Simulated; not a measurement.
**Collinear magnetic orders of CeIn3**

A self-consistent run ends on one state, which hangs on the start. Several orders of CeIn3 are therefore started and their energies compared.

Method: PBE with U = 6 eV on Ce f; plane-wave spin-polarised DFT, collinear, default PAW files, self-consistent single point.

**Measured values to reproduce.**

For CeIn3, cubic AuCu3 type (literature value), “Study of low-energy magnetic excitations in single-crystalline CeIn3 by inelastic neutron scattering” (2003, arxiv:cond-mat/0302487) quotes earlier work: moment (staggered ordered moment per Ce) 0.5 μB [literature value cited in the introduction].

Most raw output is cut from this account.

In doubt: a part-filled 4f shell, where there is one, can sit in one of many states (steps 2, 3, 4, 5, 6, 7), so energies may not be the lowest and differences between runs may mislead; couplings from runs with rigid moments are approximate, which bears on exchange couplings and what follows from them; derivatives with an open 4f shell can jump between states (in some of the runs), which bears on fits and elastic values and exchange couplings and what follows from them.

### 1. Set-up

The structure is cubic, space group Pm-3m (No. 221). Conventional cell: a = 4.691 Å, b = 4.691 Å, c = 4.691 Å, α = 90.00°, β = 90.00°, γ = 90.00°. Nearest to Ce lie 12 In at 3.32 Å. In has 4 Ce at 3.32 Å and 8 In at 3.32 Å nearest. Farther neighbours are not listed.

### 2. Run 1 (ferro +)

A self-consistent run from these starting moments shows which magnetic state they lead to.

All moments start parallel, the simplest order.

Contents of input.yaml:

```yaml
crystal:
  lattice:
    - [4.69074, 0.0, 0.0]
    - [0.0, 4.69074, 0.0]
    - [0.0, 0.0, 4.69074]
  atoms:
    - { symbol: Ce, position: [0.0, 0.0, 0.0], spin: 1.0 }
    - { symbol: In, position: [0.0, 0.5, 0.5] }
    - { symbol: In, position: [0.5, 0.0, 0.5] }
    - { symbol: In, position: [0.5, 0.5, 0.0] }
magnetization:
  spin_polarized: true
kpoints:
  mp_grid: { grid: [8, 8, 8] }
hamiltonian:
  xc: pbe
  hubbard: { sites: [{ species: Ce, l: f, u_eff: 6.0 }] }
scf:
  occupations: { method: fermi_dirac, width: 0.1 }
checkpoint:
  write: ground.run
  compress: false
  write_wavefunctions: false
  write_every: 100000
```

Command:

```console
> dft run input.yaml --threads 2 --pin off --max-ram 5120MiB --backend cpu --events-out ev --progress --plain --runs-dir out
```

Wall time 83 s (2 threads of Arm Neoverse N1, shared host); peak memory 0.74 GiB.

Site moment by atom:

```tsv
atom	site moment (μB)
Ce1	0.999
In2	-0.001
In3	-0.007
In4	-0.001
```

The run ends ferromagnetic, with moments up to 0.999 μB.

### 3. Run 2 (antiferro q=(1/2,1/2,1/2) +−)

Wavevectors q are in fractions of the reciprocal vectors of the first cell as typed.

Now an order with opposed moments, at the same cutoff and smearing.

To compare like with like, the orbital state of the lowest run so far is carried over.

This order needs a doubled cell of 8 atoms.

Contents of input.yaml:

```yaml
crystal:
  lattice:
    - [9.38148, 0.0, 0.0]
    - [4.69074, 4.69074, 0.0]
    - [4.69074, 0.0, 4.69074]
  atoms:
    - { symbol: Ce, position: [0.0, 0.0, 0.0], spin: 1.0 }
    - { symbol: Ce, position: [0.5, 0.0, 0.0], spin: -1.0 }
    - { symbol: In, position: [0.5, 0.5, 0.5] }
    - { symbol: In, position: [0.0, 0.5, 0.5] }
    - { symbol: In, position: [0.0, 0.0, 0.5] }
    - { symbol: In, position: [0.5, 0.0, 0.5] }
    - { symbol: In, position: [0.0, 0.5, 0.0] }
    - { symbol: In, position: [0.5, 0.5, 0.0] }
magnetization:
  spin_polarized: true
kpoints:
  mp_grid: { grid: [4, 8, 8] }
hamiltonian:
  xc: pbe
  hubbard:
    occupation_matrices:
      a0_more:
        matrix:
          - [0.0029, 0.0, 0.0, -0.0001, 0.0, 0.0, 0.0]
          - [0.0, 0.0043, 0.0, 0.0, 0.0, 0.001, 0.0]
          - [0.0, 0.0, 0.6179, 0.0, 0.0, 0.0, -0.4763]
          - [-0.0001, 0.0, 0.0, 0.005, 0.0, 0.0, 0.0]
          - [0.0, 0.0, 0.0, 0.0, 0.003, 0.0, 0.0]
          - [0.0, 0.001, 0.0, 0.0, 0.0, 0.0036, 0.0]
          - [0.0, 0.0, -0.4763, 0.0, 0.0, 0.0, 0.3719]
      a0_less:
        matrix:
          - [0.0026, 0.0, 0.0, 0.0, 0.0, 0.0, 0.0]
          - [0.0, 0.0037, 0.0, 0.0, 0.0, 0.0008, 0.0]
          - [0.0, 0.0, 0.0033, 0.0, 0.0, 0.0, -0.0004]
          - [0.0, 0.0, 0.0, 0.0044, 0.0, 0.0, 0.0]
          - [0.0, 0.0, 0.0, 0.0, 0.0028, 0.0, 0.0]
          - [0.0, 0.0008, 0.0, 0.0, 0.0, 0.0033, 0.0]
          - [0.0, 0.0, -0.0004, 0.0, 0.0, 0.0, 0.0031]
    sites:
      - { site: 0, l: f, u_eff: 6.0, starting_ns: [{ spin: up, occupation_matrix: a0_more }, { spin: down, occupation_matrix: a0_less }] }
      - { site: 1, l: f, u_eff: 6.0, starting_ns: [{ spin: up, occupation_matrix: a0_less }, { spin: down, occupation_matrix: a0_more }] }
scf:
  occupations: { method: fermi_dirac, width: 0.1 }
  lower_state_search: "off"
checkpoint:
  write: ground.run
  compress: false
  write_wavefunctions: false
  write_every: 100000
```

The job ended after 2.8 min (2 threads; peak memory 1.7 GiB; 5.6 min of CPU time).

Site moment by atom:

```tsv
atom	site moment (μB)
Ce1	1.00
Ce2	-1.00
In3	0.00
In4	0.00
In5	0.00
In6	0.00
In7	0.00
In8	0.00
```

The run ends antiferromagnetic, with moments up to 1.00 μB, 0.106 meV an atom above the first run in free energy.

### 4. Run 3 (antiferro q=(0,1/2,1/2) +−)

The density is converged from the given moments; the state reached depends on that start.

To compare like with like, the orbital state of the lowest run so far is carried over.

The cell is doubled to 8 atoms to hold this order.

This run holds the same structure in another cell (a 9.381 → 4.691 Å, b 6.634 → 9.381 Å, α 60.0 → 45.0°, β 45.0 → 90.0°, γ 45.0 → 90.0°).

input.yaml, the sections that differ from step 3:

```yaml
crystal:
  lattice:
    - [4.69074, 0.0, 0.0]
    - [0.0, 9.38148, 0.0]
    - [0.0, 4.69074, 4.69074]
  atoms:
    - { symbol: Ce, position: [0.0, 0.0, 0.0], spin: 1.0 }
    - { symbol: Ce, position: [0.0, 0.5, 0.0], spin: -1.0 }
    - { symbol: In, position: [0.0, 0.0, 0.5] }
    - { symbol: In, position: [0.0, 0.5, 0.5] }
    - { symbol: In, position: [0.5, 0.75, 0.5] }
    - { symbol: In, position: [0.5, 0.25, 0.5] }
    - { symbol: In, position: [0.5, 0.25, 0.0] }
    - { symbol: In, position: [0.5, 0.75, 0.0] }
kpoints:
  mp_grid: { grid: [8, 4, 8] }
# magnetization, hamiltonian, scf, checkpoint: as in step 3
```

It took 2.9 min on 2 threads; peak memory 1.7 GiB.

Site moment by atom:

```tsv
atom	site moment (μB)
Ce1	1.01
Ce2	-1.01
In3	0.00
In4	0.00
In5	0.00
In6	0.00
In7	0.00
In8	0.00
```

The run ends antiferromagnetic, with moments up to 1.01 μB, 0.151 meV an atom below the first run in free energy.

### 5. Run 4 (antiferro q=(0,0,1/2) +−)

The shells start from the occupation matrices of the lowest run so far, in the hope that the orders share one orbital state.

This order needs a doubled cell of 8 atoms.

This run holds the same structure in another cell (b 9.381 → 4.691 Å, c 6.634 → 9.381 Å, α 45.0 → 90.0°).

Contents of input.yaml:

```yaml
crystal:
  lattice:
    - [4.69074, 0.0, 0.0]
    - [0.0, 4.69074, 0.0]
    - [0.0, 0.0, 9.38148]
  atoms:
    - { symbol: Ce, position: [0.0, 0.0, 0.0], spin: 1.0 }
    - { symbol: Ce, position: [0.0, 0.0, 0.5], spin: -1.0 }
    - { symbol: In, position: [0.0, 0.5, 0.25] }
    - { symbol: In, position: [0.0, 0.5, 0.75] }
    - { symbol: In, position: [0.5, 0.0, 0.25] }
    - { symbol: In, position: [0.5, 0.0, 0.75] }
    - { symbol: In, position: [0.5, 0.5, 0.0] }
    - { symbol: In, position: [0.5, 0.5, 0.5] }
magnetization:
  spin_polarized: true
kpoints:
  mp_grid: { grid: [8, 8, 4] }
hamiltonian:
  xc: pbe
  hubbard:
    occupation_matrices:
      a0_more:
        matrix:
          - [0.0029, 0.0, 0.0, 0.0, 0.0, 0.0, 0.0]
          - [0.0, 0.0043, 0.0, 0.0, 0.0, 0.001, 0.0]
          - [0.0, 0.0, 0.6176, 0.0, 0.0, 0.0, -0.4764]
          - [0.0, 0.0, 0.0, 0.0051, 0.0, 0.0, 0.0]
          - [0.0, 0.0, 0.0, 0.0, 0.003, 0.0, 0.0]
          - [0.0, 0.001, 0.0, 0.0, 0.0, 0.0036, 0.0]
          - [0.0, 0.0, -0.4764, 0.0, 0.0, 0.0, 0.3723]
      a0_less:
        matrix:
          - [0.0026, 0.0, 0.0, 0.0, 0.0, 0.0, 0.0]
          - [0.0, 0.0037, 0.0, 0.0, 0.0, 0.0009, 0.0]
          - [0.0, 0.0, 0.0032, 0.0, 0.0, 0.0, -0.0005]
          - [0.0, 0.0, 0.0, 0.0043, 0.0, 0.0, 0.0]
          - [0.0, 0.0, 0.0, 0.0, 0.0028, 0.0, 0.0]
          - [0.0, 0.0009, 0.0, 0.0, 0.0, 0.0033, 0.0]
          - [0.0, 0.0, -0.0005, 0.0, 0.0, 0.0, 0.0031]
    sites:
      - { site: 0, l: f, u_eff: 6.0, starting_ns: [{ spin: up, occupation_matrix: a0_more }, { spin: down, occupation_matrix: a0_less }] }
      - { site: 1, l: f, u_eff: 6.0, starting_ns: [{ spin: up, occupation_matrix: a0_less }, { spin: down, occupation_matrix: a0_more }] }
scf:
  occupations: { method: fermi_dirac, width: 0.1 }
  lower_state_search: "off"
checkpoint:
  write: ground.run
  compress: false
  write_wavefunctions: false
  write_every: 100000
```

It took 2.5 min on 2 threads; peak memory 1.8 GiB; 4.9 min of CPU time.

The run ends antiferromagnetic, with moments up to 1.01 μB, 0.101 meV an atom below the first run in free energy.

### 6. Order 5, typed as ferro +

An open shell under U can end in several orbital states, so this order is run again from the occupation matrices of the lowest run so far.

input.yaml, as its differences from that of step 5:

```diff
@@ -4,12 +4,8 @@
     - [0.0, 4.69074, 0.0]
-    - [0.0, 0.0, 9.38148]
+    - [0.0, 0.0, 4.69074]
   atoms:
     - { symbol: Ce, position: [0.0, 0.0, 0.0], spin: 1.0 }
-    - { symbol: Ce, position: [0.0, 0.0, 0.5], spin: -1.0 }
-    - { symbol: In, position: [0.0, 0.5, 0.25] }
-    - { symbol: In, position: [0.0, 0.5, 0.75] }
-    - { symbol: In, position: [0.5, 0.0, 0.25] }
-    - { symbol: In, position: [0.5, 0.0, 0.75] }
+    - { symbol: In, position: [0.0, 0.5, 0.5] }
+    - { symbol: In, position: [0.5, 0.0, 0.5] }
     - { symbol: In, position: [0.5, 0.5, 0.0] }
-    - { symbol: In, position: [0.5, 0.5, 0.5] }
 magnetization:
@@ -17,3 +13,3 @@
 kpoints:
-  mp_grid: { grid: [8, 8, 4] }
+  mp_grid: { grid: [8, 8, 8] }
 hamiltonian:
@@ -42,3 +38,2 @@
       - { site: 0, l: f, u_eff: 6.0, starting_ns: [{ spin: up, occupation_matrix: a0_more }, { spin: down, occupation_matrix: a0_less }] }
-      - { site: 1, l: f, u_eff: 6.0, starting_ns: [{ spin: up, occupation_matrix: a0_less }, { spin: down, occupation_matrix: a0_more }] }
 scf:
```

Wall time 1.8 min (2 threads); peak memory 1 GiB; 3.5 min of CPU time.

The run ends ferromagnetic, with moments up to 0.999 μB.

It ends on the same state as the earlier run of this order.

### 7. Order 6, typed as antiferro q=(1/2,1/2,1/2) +−

The same order again, its shells started from the orbital state of the lowest run.

input.yaml, as its differences from that of step 6:

```diff
@@ -2,9 +2,13 @@
   lattice:
-    - [4.69074, 0.0, 0.0]
-    - [0.0, 4.69074, 0.0]
-    - [0.0, 0.0, 4.69074]
+    - [9.38148, 0.0, 0.0]
+    - [4.69074, 4.69074, 0.0]
+    - [4.69074, 0.0, 4.69074]
   atoms:
     - { symbol: Ce, position: [0.0, 0.0, 0.0], spin: 1.0 }
+    - { symbol: Ce, position: [0.5, 0.0, 0.0], spin: -1.0 }
+    - { symbol: In, position: [0.5, 0.5, 0.5] }
     - { symbol: In, position: [0.0, 0.5, 0.5] }
+    - { symbol: In, position: [0.0, 0.0, 0.5] }
     - { symbol: In, position: [0.5, 0.0, 0.5] }
+    - { symbol: In, position: [0.0, 0.5, 0.0] }
     - { symbol: In, position: [0.5, 0.5, 0.0] }
@@ -13,3 +17,3 @@
 kpoints:
-  mp_grid: { grid: [8, 8, 8] }
+  mp_grid: { grid: [4, 8, 8] }
 hamiltonian:
@@ -38,2 +42,3 @@
       - { site: 0, l: f, u_eff: 6.0, starting_ns: [{ spin: up, occupation_matrix: a0_more }, { spin: down, occupation_matrix: a0_less }] }
+      - { site: 1, l: f, u_eff: 6.0, starting_ns: [{ spin: up, occupation_matrix: a0_less }, { spin: down, occupation_matrix: a0_more }] }
 scf:
```

It took 2.7 min on 2 threads; peak memory 1.7 GiB; 5.3 min of CPU time.

The run ends antiferromagnetic, with moments up to 1.00 μB, 0.106 meV an atom above the first run in free energy.

It ends on the same state as the earlier run of this order.

### 8. Ranking

Lowest of the starts tried; no proof of the ground state. Ranking, by row:

```tsv
typed order	final state	order kept	energy over the lowest (meV an atom)	energy (meV a magnetic atom)	largest moment (μB)	net moment (μB a cell)	atoms
antiferro q=(0,1/2,1/2) +-	antiferromagnetic	yes	0	0	1.011	0	8
antiferro q=(0,0,1/2) +-	antiferromagnetic	yes	0.05	0.201	1.006	0	8
ferro +	ferromagnetic	yes	0.151	0.604	0.999	1.019	4
antiferro q=(1/2,1/2,1/2) +-	antiferromagnetic	yes	0.257	1.027	1.003	0	8
```

### 9. Check by the couplings

Couplings from a run on the lowest state (rigid moments), for some of the shells:

```tsv
pair	distance (Å)	mean J (meV)	range within the shell (meV)
Ce–Ce	4.69	0.0271	0.036
Ce–Ce	6.63	-0.0362	0.063
Ce–Ce	8.12	0.0162	0
Ce–Ce	9.38	-2.0e-5	0.0087
```

With E = −Σ J e·e over ordered pairs, summed pair by pair out to 10.49 Å, the orders cost (meV a magnetic atom):

```tsv
typed order	self-consistent	from the couplings
antiferro q=(0,1/2,1/2) +-	0.0	0.0
antiferro q=(0,0,1/2) +-	0.2	0.1
ferro +	0.6	0.1
antiferro q=(1/2,1/2,1/2) +-	1.0	0.8
```

### 10. Summary of results

```json
{
 "lowest state found": "antiferromagnetic (typed antiferro q=(0,1/2,1/2) +−)",
 "largest site moment in that state": "1.01 μB",
 "net moment a cell in that state": "0 μB",
 "next state": "antiferromagnetic, 0.201 meV a magnetic atom higher"
}
```

Of the runs that finished, the antiferromagnetic state from the start «antiferro q=(0,1/2,1/2) +−» lies lowest, with moments up to 1.01 μB, 0.20 meV a magnetic atom below the next, another antiferromagnetic state. The two lowest states lie so close that the mesh, the functional or spin–orbit coupling could swap them. The moments on Ce change by no more than 2 % between the orders, so they keep their size. A coupling run on the lowest state with moments reads a negative rotation (-0.79 meV a cell at q = (-0.50, 0.00, -0.50) of its cell, a point of a coarse mesh), so another order, collinear or not, may lie lower; for orders in the ranking the self-consistent energies outweigh this reading. The couplings rank the orders as the self-consistent runs do; the largest miss is 0.474 meV, on an order at 0.604 meV.

What this leaves open: Only free energies at a smearing of 0.1 eV are compared; with states at the Fermi level the differences shift at zero width. Only the starts of this study were tried, which is no proof of the ground state: further patterns and wavevectors are not in the ranking. Computed site moments are spin alone, inside a sphere; measured ones hold the orbital part as well. The cell is a database entry; whether it is the phase that this substance takes at low temperature was not checked, so the results belong to this structure alone. The program's own search for lower states was off in the run that this rests on. Compounds of Ce, Sm and Yb can be of mixed valence; a U then imposes a local moment that the real crystal need not have. Open f shells have many stationary orbital fillings and no spin–orbit coupling acts here, so the state need not be the lowest and spin-only moments miss the orbital part.

Comparison with the measured values:

| quantity | measured | PBE with U = 6 eV on Ce f |
| --- | --- | --- |
| moment (Ce) (μB) | 0.5 | 1.01 (+102.1 %) |

Measured values from arxiv:cond-mat/0302487 (2003).

**Verdict.** The moment is off by +102.1 %. No cell relaxation is part of this session.

[Logs and program files are shortened in this print: banners, set-up blocks, solver, clock and traceback lines can be left out without a mark of their own.]

[Logs are printed without paths, hosts, clocks, repeated set-up lines and the standing remarks that a program may print on its own settings, such as how far it seeks lower states.]

[Hosts, paths, dates, database ids (printed as entryN), source tags and the programs' standing remarks are cut or masked in the printed files.]

[Where a cell is said to come from a database of computed structures, the database is the Materials Project.]
